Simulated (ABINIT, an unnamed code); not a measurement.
# TaS2 (P6_3/mmc): zone-centre phonons, part 3 of 4

Which modes does TaS2 (P6_3/mmc) have at the zone centre?

ABINIT 10.8.3; DFT LDA, scalar-relativistic, plane waves, PseudoDojo norm-conserving pseudopotentials.

So far. Step 3 (Self-consistent run for the response): The cell stands at -0.20 GPa: the relaxation ran with a smoothed and higher cutoff, and the difference is a stress of the finite basis. Step 4 (Linear response at Γ): The acoustic modes at Γ come out as far as 4.5 cm⁻¹ from zero, where they should vanish, a small numerical error. The relaxed cell has a = 3.269, c = 11.535 Å (conventional setting).

## Step 5: Zone-centre analysis

anaddb reads the merged derivatives and imposes the acoustic sum rule.

Input file anaddb.abi:

```
ddb_filepath "gamma_DDB"
output_file "anaddb.abo"
outdata_prefix "anaddb"
asr 1
chneut 1
enunit 2
eivec 1
nph1l 1
qph1l 0.0 0.0 0.0 1.0
```

Input file mrgddb.in:

```
gamma_DDB
merged
2
dfpt_gammao_DDB
gso_DDB
```

Launch:

```console
mrgddb < mrgddb.in > mrgddb.log
OMP_NUM_THREADS=1 anaddb anaddb.abi > anaddb.log
```

anaddb.abo, the main output file:

```text
[banners, grids, parts of the stress and lines that vanish by symmetry left out]
-outvars_anaddb: echo values of input variables ----------------------

 Miscellaneous information :
      enunit         2
       eivec         1
         asr         1
 First list of wavevector (reduced coord.) :
       nph1l         1
       qph1l
                     0.00000000E+00  0.00000000E+00  0.00000000E+00    1.000E+00

================================================================================

 read the DDB information and perform some checks

  ==== Info on the Cryst% object ====
 Real(R)+Recip(G) space primitive vectors, cartesian coordinates (Bohr,Bohr^-1):
 R(1)=  6.1770766  0.0000000  0.0000000  G(1)=  0.1618889  0.0934666  0.0000000
 R(2)= -3.0885383  5.3495053  0.0000000  G(2)=  0.0000000  0.1869332  0.0000000
 R(3)=  0.0000000  0.0000000 21.7980683  G(3)=  0.0000000  0.0000000  0.0458756
 Unit cell volume ucvol=  7.2030199E+02 bohr^3
 Angles (23,13,12)=  9.00000000E+01  9.00000000E+01  1.20000000E+02 degrees
 Time-reversal symmetry is present
 Reduced atomic positions [iatom, xred, symbol]:
    1)    0.0000000  0.0000000  0.2500000  Ta
    2)    0.0000000  0.0000000  0.7500000  Ta
    3)    0.3333333  0.6666667  0.1158475   S
    4)    0.6666667  0.3333333  0.6158475   S
    5)    0.3333333  0.6666667  0.3841525   S
    6)    0.6666667  0.3333333  0.8841525   S

 DDB file with 3 blocks has been read.

================================================================================

 Treat the first list of vectors

  Phonon wavevector (reduced coordinates) :  0.00000  0.00000  0.00000
 Phonon energies in Hartree :
   0.000000E+00  0.000000E+00  0.000000E+00  1.456093E-04  1.456093E-04
   2.321042E-04  1.055801E-03  1.055801E-03  1.064520E-03  1.064520E-03
   1.356728E-03  1.356728E-03  1.371692E-03  1.371692E-03  1.597419E-03
   1.757251E-03  1.764075E-03  1.810668E-03
 Phonon energies in meV     :
-  0.000000E+00  0.000000E+00  0.000000E+00  3.962230E+00  3.962230E+00
-  6.315876E+00  2.872981E+01  2.872981E+01  2.896706E+01  2.896706E+01
-  3.691844E+01  3.691844E+01  3.732565E+01  3.732565E+01  4.346798E+01
-  4.781723E+01  4.800292E+01  4.927078E+01
 Phonon frequencies in cm-1    :
-  0.000000E+00  0.000000E+00  0.000000E+00  3.195754E+01  3.195754E+01
-  5.094098E+01  2.317215E+02  2.317215E+02  2.336351E+02  2.336351E+02
-  2.977673E+02  2.977673E+02  3.010517E+02  3.010517E+02  3.505929E+02
-  3.856719E+02  3.871697E+02  3.973956E+02
 Phonon frequencies in Thz     :
-  0.000000E+00  0.000000E+00  0.000000E+00  9.580629E-01  9.580629E-01
-  1.527172E+00  6.946836E+00  6.946836E+00  7.004204E+00  7.004204E+00
-  8.926838E+00  8.926838E+00  9.025303E+00  9.025303E+00  1.051051E+01
-  1.156215E+01  1.160705E+01  1.191362E+01
 Phonon energies in Kelvin  :
-  0.000000E+00  0.000000E+00  0.000000E+00  4.597977E+01  4.597977E+01
-  7.329270E+01  3.333955E+02  3.333955E+02  3.361488E+02  3.361488E+02
-  4.284207E+02  4.284207E+02  4.331462E+02  4.331462E+02  5.044250E+02
-  5.548959E+02  5.570508E+02  5.717636E+02

 Eigendisplacements
 (will be given, for each mode : in cartesian coordinates
   for each atom the real part of the displacement vector,
   then the imaginary part of the displacement vector - absolute values smaller than 1.0d-7 are set to zero)
  Mode number    1   Energy    0.000000E+00
 Attention : low frequency mode.
   (Could be unstable or acoustic mode)
-  1  0.00000000E+00  0.00000000E+00 -1.05791580E-03
-     0.00000000E+00  0.00000000E+00  0.00000000E+00
-  2  0.00000000E+00  0.00000000E+00 -1.05791580E-03
-     0.00000000E+00  0.00000000E+00  0.00000000E+00
-  3  0.00000000E+00  0.00000000E+00 -1.05791581E-03
-     0.00000000E+00  0.00000000E+00  0.00000000E+00
-  4  0.00000000E+00  0.00000000E+00 -1.05791581E-03
-     0.00000000E+00  0.00000000E+00  0.00000000E+00
-  5  0.00000000E+00  0.00000000E+00 -1.05791581E-03
-     0.00000000E+00  0.00000000E+00  0.00000000E+00
-  6  0.00000000E+00  0.00000000E+00 -1.05791581E-03
-     0.00000000E+00  0.00000000E+00  0.00000000E+00
  Mode number    2   Energy    0.000000E+00
 Attention : low frequency mode.
   (Could be unstable or acoustic mode)
-  1  0.00000000E+00  1.05791627E-03  0.00000000E+00
-     0.00000000E+00  0.00000000E+00  0.00000000E+00
-  2  0.00000000E+00  1.05791627E-03  0.00000000E+00
-     0.00000000E+00  0.00000000E+00  0.00000000E+00
-  3  0.00000000E+00  1.05791448E-03  0.00000000E+00
-     0.00000000E+00  0.00000000E+00  0.00000000E+00
-  4  0.00000000E+00  1.05791448E-03  0.00000000E+00
-     0.00000000E+00  0.00000000E+00  0.00000000E+00
-  5  0.00000000E+00  1.05791448E-03  0.00000000E+00
-     0.00000000E+00  0.00000000E+00  0.00000000E+00
-  6  0.00000000E+00  1.05791448E-03  0.00000000E+00
-     0.00000000E+00  0.00000000E+00  0.00000000E+00
  Mode number    3   Energy    0.000000E+00
 Attention : low frequency mode.
   (Could be unstable or acoustic mode)
-  1  1.05791627E-03  0.00000000E+00  0.00000000E+00
-     0.00000000E+00  0.00000000E+00  0.00000000E+00
-  2  1.05791627E-03  0.00000000E+00  0.00000000E+00
-     0.00000000E+00  0.00000000E+00  0.00000000E+00
-  3  1.05791448E-03  0.00000000E+00  0.00000000E+00
-     0.00000000E+00  0.00000000E+00  0.00000000E+00
-  4  1.05791448E-03  0.00000000E+00  0.00000000E+00
-     0.00000000E+00  0.00000000E+00  0.00000000E+00
-  5  1.05791448E-03  0.00000000E+00  0.00000000E+00
-     0.00000000E+00  0.00000000E+00  0.00000000E+00
-  6  1.05791448E-03  0.00000000E+00  0.00000000E+00
-     0.00000000E+00  0.00000000E+00  0.00000000E+00
  Mode number    4   Energy    1.456093E-04
-  1  0.00000000E+00 -1.06534764E-03  0.00000000E+00
-     0.00000000E+00  0.00000000E+00  0.00000000E+00
-  2  0.00000000E+00  1.06534764E-03  0.00000000E+00
-     0.00000000E+00  0.00000000E+00  0.00000000E+00
-  3  0.00000000E+00 -1.03665974E-03  0.00000000E+00
-     0.00000000E+00  0.00000000E+00  0.00000000E+00
-  4  0.00000000E+00  1.03665974E-03  0.00000000E+00
-     0.00000000E+00  0.00000000E+00  0.00000000E+00
-  5  0.00000000E+00 -1.03665974E-03  0.00000000E+00
-     0.00000000E+00  0.00000000E+00  0.00000000E+00
-  6  0.00000000E+00  1.03665974E-03  0.00000000E+00
-     0.00000000E+00  0.00000000E+00  0.00000000E+00
[...]
-  1  1.06534764E-03  0.00000000E+00  0.00000000E+00
-     0.00000000E+00  0.00000000E+00  0.00000000E+00
-  2 -1.06534764E-03  0.00000000E+00  0.00000000E+00
-     0.00000000E+00  0.00000000E+00  0.00000000E+00
-  3  1.03665974E-03  0.00000000E+00  0.00000000E+00
-     0.00000000E+00  0.00000000E+00  0.00000000E+00
-  4 -1.03665974E-03  0.00000000E+00  0.00000000E+00
-     0.00000000E+00  0.00000000E+00  0.00000000E+00
-  5  1.03665974E-03  0.00000000E+00  0.00000000E+00
-     0.00000000E+00  0.00000000E+00  0.00000000E+00
-  6 -1.03665974E-03  0.00000000E+00  0.00000000E+00
-     0.00000000E+00  0.00000000E+00  0.00000000E+00
[...]
;  1  0.00000000E+00  0.00000000E+00  1.07892992E-03
;     0.00000000E+00  0.00000000E+00  0.00000000E+00
;  2  0.00000000E+00  0.00000000E+00 -1.07892992E-03
;     0.00000000E+00  0.00000000E+00  0.00000000E+00
;  3  0.00000000E+00  0.00000000E+00  9.96237813E-04
;     0.00000000E+00  0.00000000E+00  0.00000000E+00
;  4  0.00000000E+00  0.00000000E+00 -9.96237813E-04
;     0.00000000E+00  0.00000000E+00  0.00000000E+00
[...]
-  1  0.00000000E+00  0.00000000E+00  0.00000000E+00
-     0.00000000E+00  0.00000000E+00  0.00000000E+00
-  2  0.00000000E+00  0.00000000E+00  0.00000000E+00
-     0.00000000E+00  0.00000000E+00  0.00000000E+00
-  3  0.00000000E+00  2.06808107E-03  0.00000000E+00
-     0.00000000E+00  0.00000000E+00  0.00000000E+00
-  4  0.00000000E+00  2.06808107E-03  0.00000000E+00
-     0.00000000E+00  0.00000000E+00  0.00000000E+00
-  5  0.00000000E+00 -2.06808107E-03  0.00000000E+00
-     0.00000000E+00  0.00000000E+00  0.00000000E+00
-  6  0.00000000E+00 -2.06808107E-03  0.00000000E+00
-     0.00000000E+00  0.00000000E+00  0.00000000E+00
[...]
-  1  0.00000000E+00  0.00000000E+00  0.00000000E+00
-     0.00000000E+00  0.00000000E+00  0.00000000E+00
-  2  0.00000000E+00  0.00000000E+00  0.00000000E+00
-     0.00000000E+00  0.00000000E+00  0.00000000E+00
-  3  2.06808107E-03  0.00000000E+00  0.00000000E+00
-     0.00000000E+00  0.00000000E+00  0.00000000E+00
-  4  2.06808107E-03  0.00000000E+00  0.00000000E+00
-     0.00000000E+00  0.00000000E+00  0.00000000E+00
-  5 -2.06808107E-03  0.00000000E+00  0.00000000E+00
-     0.00000000E+00  0.00000000E+00  0.00000000E+00
-  6 -2.06808107E-03  0.00000000E+00  0.00000000E+00
-     0.00000000E+00  0.00000000E+00  0.00000000E+00
[...]
-  1  0.00000000E+00  0.00000000E+00  0.00000000E+00
-     0.00000000E+00  0.00000000E+00  0.00000000E+00
-  2  0.00000000E+00  0.00000000E+00  0.00000000E+00
-     0.00000000E+00  0.00000000E+00  0.00000000E+00
-  3  0.00000000E+00  2.06808107E-03  0.00000000E+00
-     0.00000000E+00  0.00000000E+00  0.00000000E+00
-  4  0.00000000E+00 -2.06808107E-03  0.00000000E+00
-     0.00000000E+00  0.00000000E+00  0.00000000E+00
-  5  0.00000000E+00 -2.06808107E-03  0.00000000E+00
-     0.00000000E+00  0.00000000E+00  0.00000000E+00
-  6  0.00000000E+00  2.06808107E-03  0.00000000E+00
-     0.00000000E+00  0.00000000E+00  0.00000000E+00
[...]
-  1  0.00000000E+00  0.00000000E+00  0.00000000E+00
-     0.00000000E+00  0.00000000E+00  0.00000000E+00
-  2  0.00000000E+00  0.00000000E+00  0.00000000E+00
-     0.00000000E+00  0.00000000E+00  0.00000000E+00
-  3  2.06808107E-03  0.00000000E+00  0.00000000E+00
-     0.00000000E+00  0.00000000E+00  0.00000000E+00
-  4 -2.06808107E-03  0.00000000E+00  0.00000000E+00
-     0.00000000E+00  0.00000000E+00  0.00000000E+00
-  5 -2.06808107E-03  0.00000000E+00  0.00000000E+00
-     0.00000000E+00  0.00000000E+00  0.00000000E+00
-  6  2.06808107E-03  0.00000000E+00  0.00000000E+00
-     0.00000000E+00  0.00000000E+00  0.00000000E+00
[...]
-  1  0.00000000E+00  6.17158692E-04  0.00000000E+00
-     0.00000000E+00  0.00000000E+00  0.00000000E+00
-  2  0.00000000E+00 -6.17158692E-04  0.00000000E+00
-     0.00000000E+00  0.00000000E+00  0.00000000E+00
-  3  0.00000000E+00 -1.78949599E-03  0.00000000E+00
-     0.00000000E+00  0.00000000E+00  0.00000000E+00
-  4  0.00000000E+00  1.78949599E-03  0.00000000E+00
-     0.00000000E+00  0.00000000E+00  0.00000000E+00
-  5  0.00000000E+00 -1.78949599E-03  0.00000000E+00
-     0.00000000E+00  0.00000000E+00  0.00000000E+00
-  6  0.00000000E+00  1.78949599E-03  0.00000000E+00
-     0.00000000E+00  0.00000000E+00  0.00000000E+00
[...]
-  1  6.17158692E-04  0.00000000E+00  0.00000000E+00
-     0.00000000E+00  0.00000000E+00  0.00000000E+00
-  2 -6.17158692E-04  0.00000000E+00  0.00000000E+00
-     0.00000000E+00  0.00000000E+00  0.00000000E+00
-  3 -1.78949599E-03  0.00000000E+00  0.00000000E+00
-     0.00000000E+00  0.00000000E+00  0.00000000E+00
-  4  1.78949599E-03  0.00000000E+00  0.00000000E+00
-     0.00000000E+00  0.00000000E+00  0.00000000E+00
-  5 -1.78949599E-03  0.00000000E+00  0.00000000E+00
-     0.00000000E+00  0.00000000E+00  0.00000000E+00
-  6  1.78949599E-03  0.00000000E+00  0.00000000E+00
-     0.00000000E+00  0.00000000E+00  0.00000000E+00
[...]
-  1  0.00000000E+00  6.29812359E-04  0.00000000E+00
-     0.00000000E+00  0.00000000E+00  0.00000000E+00
-  2  0.00000000E+00  6.29812359E-04  0.00000000E+00
-     0.00000000E+00  0.00000000E+00  0.00000000E+00
-  3  0.00000000E+00 -1.77701330E-03  0.00000000E+00
-     0.00000000E+00  0.00000000E+00  0.00000000E+00
-  4  0.00000000E+00 -1.77701330E-03  0.00000000E+00
-     0.00000000E+00  0.00000000E+00  0.00000000E+00
-  5  0.00000000E+00 -1.77701330E-03  0.00000000E+00
-     0.00000000E+00  0.00000000E+00  0.00000000E+00
-  6  0.00000000E+00 -1.77701330E-03  0.00000000E+00
-     0.00000000E+00  0.00000000E+00  0.00000000E+00
[...]
-  1  6.29812359E-04  0.00000000E+00  0.00000000E+00
-     0.00000000E+00  0.00000000E+00  0.00000000E+00
-  2  6.29812359E-04  0.00000000E+00  0.00000000E+00
-     0.00000000E+00  0.00000000E+00  0.00000000E+00
-  3 -1.77701330E-03  0.00000000E+00  0.00000000E+00
-     0.00000000E+00  0.00000000E+00  0.00000000E+00
-  4 -1.77701330E-03  0.00000000E+00  0.00000000E+00
-     0.00000000E+00  0.00000000E+00  0.00000000E+00
-  5 -1.77701330E-03  0.00000000E+00  0.00000000E+00
-     0.00000000E+00  0.00000000E+00  0.00000000E+00
-  6 -1.77701330E-03  0.00000000E+00  0.00000000E+00
-     0.00000000E+00  0.00000000E+00  0.00000000E+00
[...]
Mode number   17   Energy    1.764075E-03
[...]
Mode number   18   Energy    1.810668E-03
[...]
;  5  0.00000000E+00  0.00000000E+00 -2.06808107E-03
;     0.00000000E+00  0.00000000E+00  0.00000000E+00
;  6  0.00000000E+00  0.00000000E+00 -2.06808107E-03
;     0.00000000E+00  0.00000000E+00  0.00000000E+00

 Analysis of degeneracies and characters (maximum tolerance=1.00E-06 a.u.)
 For each vibration mode, or group of modes if degenerate,
 the characters are given for each symmetry operation (see the list in the log file).
 Symmetry characters of vibration mode #   1
       degenerate with vibration modes #   2 to    3
  3.0 -3.0  1.0 -1.0  2.0 -2.0  1.0 -1.0  0.0 -0.0  1.0 -1.0 -1.0  1.0  1.0 -1.0
  0.0 -0.0  1.0 -1.0  2.0 -2.0  1.0 -1.0
 Symmetry characters of vibration mode #   4
        degenerate with vibration mode #   5
  2.0  2.0  0.0  0.0 -1.0 -1.0 -0.0 -0.0 -1.0 -1.0 -0.0 -0.0  2.0  2.0  0.0  0.0
 -1.0 -1.0 -0.0 -0.0 -1.0 -1.0 -0.0 -0.0
 Symmetry characters of vibration mode #   6
  1.0  1.0 -1.0 -1.0 -1.0 -1.0  1.0  1.0  1.0  1.0 -1.0 -1.0 -1.0 -1.0  1.0  1.0
  1.0  1.0 -1.0 -1.0 -1.0 -1.0  1.0  1.0
 Symmetry characters of vibration mode #   7
        degenerate with vibration mode #   8
  2.0  2.0 -0.0 -0.0  1.0  1.0 -0.0 -0.0 -1.0 -1.0  0.0  0.0 -2.0 -2.0  0.0  0.0
 -1.0 -1.0  0.0  0.0  1.0  1.0 -0.0 -0.0
[...]
degenerate with vibration mode #  10
[...]
degenerate with vibration mode #  12
[...]
degenerate with vibration mode #  14
[...]
Symmetry characters of vibration mode #  17
  1.0 -1.0 -1.0  1.0 -1.0  1.0  1.0 -1.0  1.0 -1.0 -1.0  1.0 -1.0  1.0  1.0 -1.0
  1.0 -1.0 -1.0  1.0 -1.0  1.0  1.0 -1.0
 Symmetry characters of vibration mode #  18
  1.0  1.0  1.0  1.0  1.0  1.0  1.0  1.0  1.0  1.0  1.0  1.0  1.0  1.0  1.0  1.0
  1.0  1.0  1.0  1.0  1.0  1.0  1.0  1.0
-
```

Hardware: 1 thread of Arm Neoverse V2, shared host.

Numbers from this step:

| Quantity | Value |
| --- | --- |
| lowest optical zone-centre mode | 31.96 cm⁻¹ |

No LO-TO term; unit eigenvectors of the mass-weighted matrix, from anaddb's displacements. Modes at Γ, with each element's share of the kinetic energy:

| mode | frequency (cm⁻¹) | Ta % | S % |
| --- | --- | --- | --- |
| 1 | 0.0 | 74 | 26 |
| 2 | 0.0 | 74 | 26 |
| 3 | 0.0 | 74 | 26 |
| 4 | 32.0 | 75 | 25 |
| 5 | 32.0 | 75 | 25 |
| 6 | 50.9 | 77 | 23 |
| 7 | 231.7 | 0 | 100 |
| 8 | 231.7 | 0 | 100 |
| 9 | 233.6 | 0 | 100 |
| 10 | 233.6 | 0 | 100 |
| 11 | 297.8 | 25 | 75 |
| 12 | 297.8 | 25 | 75 |
| 13 | 301.1 | 26 | 74 |
| 14 | 301.1 | 26 | 74 |
| 15 | 350.6 | 26 | 74 |
| 16 | 385.7 | 23 | 77 |
| 17 | 387.2 | 0 | 100 |
| 18 | 397.4 | 0 | 100 |

Displacements in mode 4 (32.0 cm⁻¹), the largest set to 1:
```
Ta1  0.00 -1.00  0.00
Ta2  0.00  1.00  0.00
S3   0.00 -0.97  0.00
S4   0.00  0.97  0.00
S5   0.00 -0.97  0.00
S6   0.00  0.97  0.00
```

Displacements in mode 13 (301.1 cm⁻¹), the largest set to 1:
```
Ta1  0.00  0.35  0.00
Ta2  0.00  0.35  0.00
S3   0.00 -1.00  0.00
S4   0.00 -1.00  0.00
S5   0.00 -1.00  0.00
S6   0.00 -1.00  0.00
```

The rule moves no optical mode by more than 0.3 cm⁻¹.

(Continued in part 4 of 4.)

[Host names and launcher messages were left out of these logs when they were recorded.]

[Logs are printed without paths, hosts, clocks, repeated set-up lines and the standing remarks that a program may print on its own settings, such as how far it seeks lower states.]

[Hosts, paths, dates, database ids (printed as entryN), source tags and the programs' standing remarks are cut or masked in the printed files.]
